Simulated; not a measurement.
## Ba3V2O8 (R-3m): N_O, q = −1

One charge state (−1) of a substitutional impurity in Ba3V2O8 (R-3m), run in a cell of 52 host atoms with 1 O taken out and 1 N put in.

Calculated with an electronic-structure code; plane-wave PAW DFT, PBEsol; relaxation and single points of a defect supercell at fixed charge in a uniform background.

## Step 1: Set-up

The cell holds 52 atoms: 12 Ba, 8 V, 31 O and 1 N. Its edges and angles: a = 11.473 Å, b = 11.473 Å, c = 7.792 Å, α = 68.4°, β = 68.4°, γ = 60.0°. It derives from Ba3V2O8 (space group R-3m). Nearest the centre at fractional (0.380, 0.636, 0.696): N22 at 0.00 Å, V17 at 1.72 Å, Ba42 at 2.73 Å, Ba41 at 2.78 Å, O19 at 2.79 Å, O23 at 2.80 Å, O21 at 2.80 Å, Ba1 at 2.93 Å. The cell carries charge −1.

The host's dielectric constants go in as inputs: (4.01, 4.01, 4.07) for the electrons alone, (36.75, 36.75, 11.05) with the ions, computed on the host (DFPT, PBEsol).

The cell's shortest repeat is 7.8 Å.

## Step 2: Relaxation, PBEsol

The atoms start from small random displacements. Forces are taken at the zone centre alone. The cell holds 1 electron more than the neutral one, with a uniform background that keeps it neutral on the whole.

qm1.relax/input.yaml reads:

```yaml
crystal:
  lattice:
    - [-5.73636774, 9.93568037, 0.0]
    - [-11.47273548, 0.0, 0.0]
    - [-2.86818387, 1.65594673, 7.05283613]
  atoms:
    - { symbol: Ba, position: [0.39751789, 0.39751789, 0.61489268] }
    - { symbol: Ba, position: [0.10248211, 0.10248211, 0.38510732] }
    - { symbol: Ba, position: [0.0, 0.0, 0.0] }
    - { symbol: V, position: [0.20357983, 0.20357983, 0.77852102] }
    - { symbol: V, position: [0.29642017, 0.29642017, 0.22147898] }
    - { symbol: O, position: [0.16346108, 0.16346108, 0.01923353] }
    - { symbol: O, position: [0.33653892, 0.33653892, 0.98076647] }
    - { symbol: O, position: [0.13603319, 0.37974176, 0.6963837] }
    - { symbol: O, position: [0.37974176, 0.13603319, 0.6963837] }
    - { symbol: O, position: [0.13603319, 0.13603319, 0.6963837] }
    - { symbol: O, position: [0.36396681, 0.12025824, 0.3036163] }
    - { symbol: O, position: [0.36396681, 0.36396681, 0.3036163] }
    - { symbol: O, position: [0.12025824, 0.36396681, 0.3036163] }
    - { symbol: Ba, position: [0.39751789, 0.89751789, 0.61489268] }
    - { symbol: Ba, position: [0.10248211, 0.60248211, 0.38510732] }
    - { symbol: Ba, position: [0.0, 0.5, 0.0] }
    - { symbol: V, position: [0.20357983, 0.70357983, 0.77852102] }
    - { symbol: V, position: [0.29642017, 0.79642017, 0.22147898] }
    - { symbol: O, position: [0.16346108, 0.66346108, 0.01923353] }
    - { symbol: O, position: [0.33653892, 0.83653892, 0.98076647] }
    - { symbol: O, position: [0.13603319, 0.87974176, 0.6963837] }
    - { symbol: "N", position: [0.37974176, 0.63603319, 0.6963837] }
    - { symbol: O, position: [0.13603319, 0.63603319, 0.6963837] }
    - { symbol: O, position: [0.36396681, 0.62025824, 0.3036163] }
    - { symbol: O, position: [0.36396681, 0.86396681, 0.3036163] }
    - { symbol: O, position: [0.12025824, 0.86396681, 0.3036163] }
    - { symbol: Ba, position: [0.89751789, 0.39751789, 0.61489268] }
    - { symbol: Ba, position: [0.60248211, 0.10248211, 0.38510732] }
    - { symbol: Ba, position: [0.5, 0.0, 0.0] }
    - { symbol: V, position: [0.70357983, 0.20357983, 0.77852102] }
    - { symbol: V, position: [0.79642017, 0.29642017, 0.22147898] }
    - { symbol: O, position: [0.66346108, 0.16346108, 0.01923353] }
    - { symbol: O, position: [0.83653892, 0.33653892, 0.98076647] }
    - { symbol: O, position: [0.63603319, 0.37974176, 0.6963837] }
    - { symbol: O, position: [0.87974176, 0.13603319, 0.6963837] }
    - { symbol: O, position: [0.63603319, 0.13603319, 0.6963837] }
    - { symbol: O, position: [0.86396681, 0.12025824, 0.3036163] }
    - { symbol: O, position: [0.86396681, 0.36396681, 0.3036163] }
    - { symbol: O, position: [0.62025824, 0.36396681, 0.3036163] }
    - { symbol: Ba, position: [0.89751789, 0.89751789, 0.61489268] }
    - { symbol: Ba, position: [0.60248211, 0.60248211, 0.38510732] }
    - { symbol: Ba, position: [0.5, 0.5, 0.0] }
    - { symbol: V, position: [0.70357983, 0.70357983, 0.77852102] }
    - { symbol: V, position: [0.79642017, 0.79642017, 0.22147898] }
    - { symbol: O, position: [0.66346108, 0.66346108, 0.01923353] }
    - { symbol: O, position: [0.83653892, 0.83653892, 0.98076647] }
    - { symbol: O, position: [0.63603319, 0.87974176, 0.6963837] }
    - { symbol: O, position: [0.87974176, 0.63603319, 0.6963837] }
    - { symbol: O, position: [0.63603319, 0.63603319, 0.6963837] }
    - { symbol: O, position: [0.86396681, 0.62025824, 0.3036163] }
    - { symbol: O, position: [0.86396681, 0.86396681, 0.3036163] }
    - { symbol: O, position: [0.62025824, 0.86396681, 0.3036163] }
  host:
    repeats: [2, 2, 1]
    atoms:
      - { symbol: Ba, position: [0.79503577, 0.79503577, 0.61489268] }
      - { symbol: Ba, position: [0.20496423, 0.20496423, 0.38510732] }
      # ... 11 more atoms of the perfect host
total_charge: -1
basis:
  ecutwfc: 420
  xc_grid: 2
hamiltonian:
  xc: pbesol
kpoints:
  mp_grid: { grid: [1, 1, 1] }
scf:
  occupations: { method: fixed }
  max_iter: 100
output:
  forces: true
  charged_corrections:
    epsilon: [4.01, 4.01, 4.07]
    static_epsilon: [36.75, 36.75, 11.05]
    defect_position: [0.378549, 0.636607, 0.696472]
relax:
  f_tol: 0.03
  max_steps: 80
  random_displacement: { seed: 309 }
checkpoint:
  write: "../qm1.relax.run"
  compress: false
  write_wavefunctions: true
  write_every: 100000
```

Command:

```
> dft run input.yaml --threads 4 --pin off --max-ram 6594MiB --backend cpu --events-out ev --progress --plain --runs-dir out
```

Numbers of over 12 decimals in the logs are rounded to 6 here.

What it wrote:

```text
[... repeated set-up lines and file paths are left out, and long positions are rounded to six places ...]
Engine: dft, aarch64-unknown-linux-gnu
Pseudopotentials: kind: paw
Pseudopotential: Ba, paw, valence charge 10, recommended cutoff 420 eV (normal), Ba.paw
Pseudopotential: V, paw, valence charge 13, recommended cutoff 420 eV (normal), V.paw
Pseudopotential: O, paw, valence charge 6, recommended cutoff 420 eV (normal), O.paw
Pseudopotential: N, paw, valence charge 5, recommended cutoff 420 eV (normal), N.paw
Functional definition: PBEsol
  exchange = pbesol_x
  correlation = pbesol_c
Crystal: 52 atoms, lattice volume = 803.949 Å³
Basis set: ecut = 420 eV, 15673 PW (Γ), exchange–correlation on 160×160×108 points (8 copies of the dense FFT grid, shifted against one another)
Bands: 260, of which v1, the nominal top of the filled ones, is band 208 counted from 1 (207 counted from 0)
Symmetry: 1 space group operations
k-points: 1
Non-local potential: Ba, projectors of the file, l = 0: 3, l = 1: 2, l = 2: 2, l = 3: 2
Non-local potential: V, projectors of the file, l = 0: 3, l = 1: 2, l = 2: 3, l = 3: 1
Non-local potential: O, projectors of the file, l = 0: 2, l = 1: 2, l = 2: 1
Non-local potential: N, projectors of the file, l = 0: 2, l = 1: 2, l = 2: 1
PAW form: soft (Blöchl's): semilocal exchange-correlation on the pseudo side does not see the compensation charge
PAW frozen core: Ba, regenerated for the run's functional, and the local potential with it (the file was generated under x = pbe(κ = 0.804, μ = 0.219515), c = pbe(β = 0.066725))
PAW frozen core: V, regenerated for the run's functional, and the local potential with it (the file was generated under x = pbe(κ = 0.804, μ = 0.219515), c = pbe(β = 0.066725))
PAW frozen core: O, regenerated for the run's functional, and the local potential with it (the file was generated under x = pbe(κ = 0.804, μ = 0.219515), c = pbe(β = 0.066725))
PAW frozen core: N, regenerated for the run's functional, and the local potential with it (the file was generated under x = pbe(κ = 0.804, μ = 0.219515), c = pbe(β = 0.066725))
PAW one-centre angular grid: Ba, 194 points (default); XC on 64 Gauss nodes
PAW one-centre angular grid: V, 590 points (default); XC on 64 Gauss nodes
PAW one-centre angular grid: O, 110 points (default); XC on 64 Gauss nodes
PAW one-centre angular grid: N, 110 points (default); XC on 64 Gauss nodes
Initial density: superposition of atomic densities (neutral atoms scaled as one to the charged cell's electrons: chi_scale 0, normalization atom), corrected by the library's trained network
Initial wavefunctions: pseudopotential atomic-orbital guess
Functional: x = pbesol(κ = 0.804, μ = 0.123457), c = pbesol(β = 0.046)
SCF iter   1: F=—  HF=-111257.717417 eV  |F-HF|=—  |Δ(HF+E_count)|=         —  Δρ=1.76e-2  dr2=2.40e0  ethr=1.77e-3  ⟨swp⟩=5.0  Hψ=762  notcnv=0  defer=50
preconditioner: auto → Resta (q_TF=auto, 2.445 Å⁻¹)  ε∞=5.2  [insulator: Δε(μ)=2.199 eV  Ē_g=11.558 eV  n_scr=202 (ndim 8)  ℏωp=23.7 eV  f_vac=0.000  ε∞_Penn≈5.2]
SCF iter   2: F=—  HF=-111257.107882 eV  |F-HF|=—  |Δ(HF+E_count)|=   6.10e-1  Δρ=5.60e-3  dr2=3.43e-1  ethr=5.78e-4  ⟨swp⟩=3.0  Hψ=380  notcnv=0  defer=50
SCF iter   3: F=—  HF=-111257.085602 eV  |F-HF|=—  |Δ(HF+E_count)|=   2.23e-2  Δρ=4.79e-3  dr2=2.33e-1  ethr=8.25e-5  ⟨swp⟩=3.0  Hψ=424  notcnv=0  defer=50
SCF iter   4: F=—  HF=-111257.058736 eV  |F-HF|=—  |Δ(HF+E_count)|=   2.69e-2  Δρ=1.67e-3  dr2=3.43e-2  ethr=5.60e-5  ⟨swp⟩=3.0  Hψ=480  notcnv=0  defer=50
SCF iter   5: F=—  HF=-111257.056397 eV  |F-HF|=—  |Δ(HF+E_count)|=   2.34e-3  Δρ=1.38e-3  dr2=1.97e-2  ethr=8.23e-6  ⟨swp⟩=3.0  Hψ=353  notcnv=0  defer=50
SCF iter   6: F=—  HF=-111257.055140 eV  |F-HF|=—  |Δ(HF+E_count)|=   1.26e-3  Δρ=5.13e-4  dr2=2.56e-3  ethr=4.74e-6  ⟨swp⟩=3.0  Hψ=468  notcnv=0  defer=50
SCF iter   7: F=—  HF=-111257.054889 eV  |F-HF|=—  |Δ(HF+E_count)|=   2.51e-4  Δρ=2.36e-4  dr2=4.53e-4  ethr=6.15e-7  ⟨swp⟩=3.0  Hψ=423  notcnv=0  defer=50
SCF iter   8: F=—  HF=-111257.054953 eV  |F-HF|=—  |Δ(HF+E_count)|=   6.41e-5  Δρ=1.49e-4  dr2=2.07e-4  ethr=1.09e-7  ⟨swp⟩=2.0  Hψ=420  notcnv=0  defer=50
SCF iter   9: F=—  HF=-111257.054947 eV  |F-HF|=—  |Δ(HF+E_count)|=   6.47e-6  Δρ=7.70e-5  dr2=5.84e-5  ethr=4.97e-8  ⟨swp⟩=2.0  Hψ=412  notcnv=0  defer=50
SCF iter  10: F=-111257.054943 eV  HF=-111257.054946 eV  |F-HF|=2.54e-6  |Δ(HF+E_count)|=   1.13e-6  Δρ=2.80e-5  dr2=7.21e-6  ethr=5.41e-9  ⟨swp⟩=4.0  Hψ=710  notcnv=0
SCF 1 converged in 10 iterations: F = -111257.054943 eV  dr2 = 7.21e-6
  greatest PAW one-centre occupation: 1.000 electrons in one spin orbital (limit 2), on the V atom at site 43 (counted from 0), in its partial waves of l = 0
relax step   1: F+E_penalty+E_count = -111257.05494331 eV  Δ(F+E_penalty+E_count) = +0.000e0 eV  max|allowed force component| = 4.567e0 eV/Å  Δτ_max = 0.0000 Å  (10 SCF iters, dr2 threshold 2.25e-5 eV, accepted)
[... the SCF cycles and remarks between the steps are left out from here to the last step ...]
relax step   2: F+E_penalty+E_count = -111258.82304298 eV  Δ(F+E_penalty+E_count) = -1.768e0 eV  max|allowed force component| = 1.982e0 eV/Å  Δτ_max = 0.1950 Å  (8 SCF iters, dr2 threshold 1.00e-4 eV, accepted)
relax step   3: F+E_penalty+E_count = -111259.22237178 eV  Δ(F+E_penalty+E_count) = -3.993e-1 eV  max|allowed force component| = 3.869e-1 eV/Å  Δτ_max = 0.1986 Å  (8 SCF iters, dr2 threshold 1.00e-4 eV, accepted)
relax step   4: F+E_penalty+E_count = -111259.36996959 eV  Δ(F+E_penalty+E_count) = -1.476e-1 eV  max|allowed force component| = 2.444e-1 eV/Å  Δτ_max = 0.2000 Å  (9 SCF iters, dr2 threshold 9.35e-6 eV, accepted)
relax step   5: F+E_penalty+E_count = -111259.27733995 eV  Δ(F+E_penalty+E_count) = +9.263e-2 eV  max|allowed force component| = 3.501e-1 eV/Å  Δτ_max = 0.0925 Å  (9 SCF iters, dr2 threshold 3.73e-6 eV, rejected (line search))
relax step   6: F+E_penalty+E_count = -111259.39307214 eV  Δ(F+E_penalty+E_count) = -2.310e-2 eV  max|allowed force component| = 1.162e-1 eV/Å  Δτ_max = 0.0450 Å  (11 SCF iters, accepted)
relax step   7: F+E_penalty+E_count = -111259.39522924 eV  Δ(F+E_penalty+E_count) = -2.157e-3 eV  max|allowed force component| = 6.559e-2 eV/Å  Δτ_max = 0.0447 Å  (8 SCF iters, dr2 threshold 3.05e-6 eV, accepted)
relax step   8: F+E_penalty+E_count = -111259.39705959 eV  Δ(F+E_penalty+E_count) = -1.830e-3 eV  max|allowed force component| = 2.747e-2 eV/Å  Δτ_max = 0.0153 Å  (7 SCF iters, dr2 threshold 9.72e-7 eV, accepted)
iter 1 solved again at ethr=1.76e-10 eV; its pass at ethr=3.10e-3 eV (dr2=7.32e-7 eV) is discarded
SCF iter   1: F=—  HF=-111259.397062 eV  |F-HF|=—  |Δ(HF+E_count)|=         —  Δρ=9.31e-6  dr2=7.33e-7  ethr=1.76e-10  ⟨swp⟩=1.0  Hψ=634  notcnv=0  defer=48
SCF iter   2: F=—  HF=-111259.397060 eV  |F-HF|=—  |Δ(HF+E_count)|=   2.16e-6  Δρ=8.97e-6  dr2=7.53e-7  ethr=1.76e-10  ⟨swp⟩=2.0  Hψ=420  notcnv=0  defer=48
SCF iter   3: F=-111259.397060 eV  HF=-111259.397060 eV  |F-HF|=7.76e-9  |Δ(HF+E_count)|=   6.41e-8  Δρ=3.10e-6  dr2=9.74e-8  ethr=2.40e-11  ⟨swp⟩=4.0  Hψ=813  notcnv=0
SCF 9 converged in 3 iterations: F = -111259.397060 eV  dr2 = 9.74e-8
relax step   9: F+E_penalty+E_count = -111259.39706004 eV  Δ(F+E_penalty+E_count) = -4.491e-7 eV  max|allowed force component| = 2.754e-2 eV/Å  Δτ_max = 0.0000 Å  (3 SCF iters, accepted)
NSCF: frozen V_eff on 1 k-points
the band table was solved once a step of the walk had ended and its energy, with any forces and stress, was formed, with the checks that follow a solve (1118 applications of the Hamiltonian). They found nothing against the state; [...]
SCF converged after 3 iterations
Free energy (F): -111259.397060 eV
Harris-Foulkes:  -111259.397060 eV  (|F-HF|=7.76e-9)
Internal energy: -111259.397060 eV  (E = F + TS)
E sigma→0 (E₀):  -111259.397060 eV
Fermi energy:    8.224086 eV
--- Per-component energies (eV) ---
  E_band       = -2406.326218
  E_kinetic    = 10284.420948
  E_local      = -28017.319119  (includes V_loc(G=0)·N_el)
  E_nonlocal   = 1853.691758
  E_hartree    = 11268.459166
  E_xc         = -5380.740323
  E_vxc        = -5951.473934  (∫ρ·V_xc dr)
  E_paw        = -75197.766508  (= ΣΔE_a)
  E_vpaw       = -3112.634544  (= ΣTr[D̂ρ^β])
  E_aug_tail   = 0.077455  (compensation charges beyond the density's cutoff)
  E_ewald      = -26074.357091
  E_core_change = 4.136654  (= ΣΔE_core)
  E_smearing   = -0.000000  (= −TS)
  E_closure    = 0.000000  (closes the sum)
  E_deformation_potential = -18.111971  (in the stress; not in F)
  Σ components = -111259.397060   (vs F -111259.397060, Δ=0.00e0)
--- Forces (eV/Å), atoms counted from 1 ---
  atom   1  Ba    -0.00600919    -0.00273077    -0.00807583
  atom   2  Ba     0.00675239    -0.00209103     0.00263104
  [... 11 atoms left out ...]
  atom  14  Ba    -0.00370423    -0.00004200     0.00332529
  [... 2 atoms left out ...]
  atom  17  V      0.00349301     0.02754451    -0.02237880
  [... 1 atom left out ...]
  atom  19  O     -0.00297902     0.00363584     0.00856680
  [... 1 atom left out ...]
  atom  21  O     -0.00004472     0.00481775    -0.00005464
  atom  22  N     -0.00361554    -0.02059259     0.01300635
  atom  23  O      0.00482815     0.00463664     0.00291792
  [... 10 atoms left out ...]
  atom  34  O     -0.00756909    -0.00223274    -0.00114562
  [... 6 atoms left out ...]
  atom  41  Ba     0.01105305    -0.00708565    -0.00829591
  atom  42  Ba    -0.00214644    -0.00108843    -0.00207022
  [... 10 atoms left out ...]
  max |Σ_I F_I| component: 5.71e-5 eV/Å
--- Charged-cell corrections in eV (Makov–Payne, q = -1.000 e, ε = [36.750, 36.750, 11.050]) ---
  F (periodic)     = -111259.397060  (uncorrected; the corrections below are reported, never added to it)
  E_corr1          = +0.088979  (monopole, q²α_M/2ε̄L, of the cell on which ε is isotropic)
  F Makov-Payne    = -111259.308081  (F + E_corr1; no measured alignment; for a localised charge, not one spread in a band: unchecked)
  no potential alignment in this run, which stands beside a crystal: run the host's input off dft write-host-input, and read the two finished runs by dft place-levels (neither reads a slab, a wire or a sheet, whose cell leaves a vacuum)
--- Band table (eV) ---
  k-point 0: bands = ["-55.8519", "-55.8366", "-55.8116", "-55.7925", [... 252 left out ...] "14.0989", "14.1167", "14.1284", "14.2353"]
--- Relaxed structure (9 steps of the walk, 8 accepted, 0 SCFs on fresh bases) ---
  F+E_penalty+E_count = -111259.39706004 eV   max|allowed force component| = 2.754e-2 eV/Å
  atoms:
    - { symbol: Ba, position: [0.392070, 0.405307, 0.617016] }
    - { symbol: Ba, position: [0.102963, 0.102870, 0.388654] }
    [... 11 atoms left out ...]
    - { symbol: Ba, position: [0.392585, 0.890976, 0.616214] }
    [... 2 atoms left out ...]
    - { symbol: V, position: [0.204243, 0.702513, 0.776777] }
    [... 1 atom left out ...]
    - { symbol: O, position: [0.171686, 0.656146, 0.024550] }
    [... 1 atom left out ...]
    - { symbol: O, position: [0.134779, 0.883507, 0.693174] }
    - { symbol: N, position: [0.376700, 0.637620, 0.688484] }
    - { symbol: O, position: [0.134371, 0.630494, 0.697651] }
    [... 10 atoms left out ...]
    - { symbol: O, position: [0.637157, 0.376605, 0.700263] }
    [... 6 atoms left out ...]
    - { symbol: Ba, position: [0.603149, 0.602907, 0.387687] }
    - { symbol: Ba, position: [0.484315, 0.507619, -0.004523] }
    [... 10 atoms left out ...]
```

Wall time 49 s (4 threads of Arm Neoverse V1, shared host); peak memory 1.1 GiB; 3.1 min of CPU time.

Relaxation path:

| step | energy less that of the first step (eV) | largest force component (eV/Å) |
| --- | --- | --- |
| 1 | 0.0000 | 4.5669 |
| 2 | -1.7681 | 1.9824 |
| 3 | -2.1674 | 0.3869 |
| 4 | -2.3150 | 0.2444 |
| 5 | -2.2224 | 0.3501 |
| 6 | -2.3381 | 0.1162 |
| 7 | -2.3403 | 0.0656 |
| 8 | -2.3421 | 0.0275 |
| 9 | -2.3421 | 0.0275 |

Relaxation step 5 was tried and not accepted.

The atoms that moved most (Å, from the sites as typed, ahead of the random displacement, the mean shift of all atoms taken out):

| atom | dx | dy | dz | length |
| --- | --- | --- | --- | --- |
| Ba42 | 0.018 | -0.166 | -0.039 | 0.172 |
| Ba14 | 0.102 | -0.050 | 0.002 | 0.114 |
| O19 | 0.024 | 0.087 | 0.030 | 0.095 |
| O32 | 0.080 | -0.020 | 0.015 | 0.084 |
| Ba1 | -0.062 | -0.054 | 0.008 | 0.082 |
| N22 | 0.024 | -0.046 | -0.063 | 0.082 |
| O23 | 0.072 | -0.018 | 0.002 | 0.074 |
| O25 | -0.040 | 0.004 | -0.059 | 0.072 |

The largest force component ends at 0.0275 eV/Å, within the tolerance of 0.03 eV/Å. The energy fell by 2.34 eV, counted from the randomly displaced start.

Neighbours of N22 at the end:

| atom | distance (Å) |
| --- | --- |
| V17 | 1.686 |
| Ba42 | 2.679 |
| Ba41 | 2.752 |
| O19 | 2.795 |
| O23 | 2.796 |
| O21 | 2.799 |
| Ba1 | 2.828 |
| Ba14 | 2.837 |

(Continued in part 2 of 3.)

[Logs are printed without paths, hosts, clocks, repeated set-up lines and the standing remarks that a program may print on its own settings, such as how far it seeks lower states.]

[Hosts, paths, dates, database ids (printed as entryN), source tags and the programs' standing remarks are cut or masked in the printed files.]

[A defect's name tells the site on which it was built; relaxed atoms can leave that site.]

[For some hosts the program warned that the k-mesh of the response run may be too coarse for force constants and the static dielectric constant; such warnings are not shown here.]
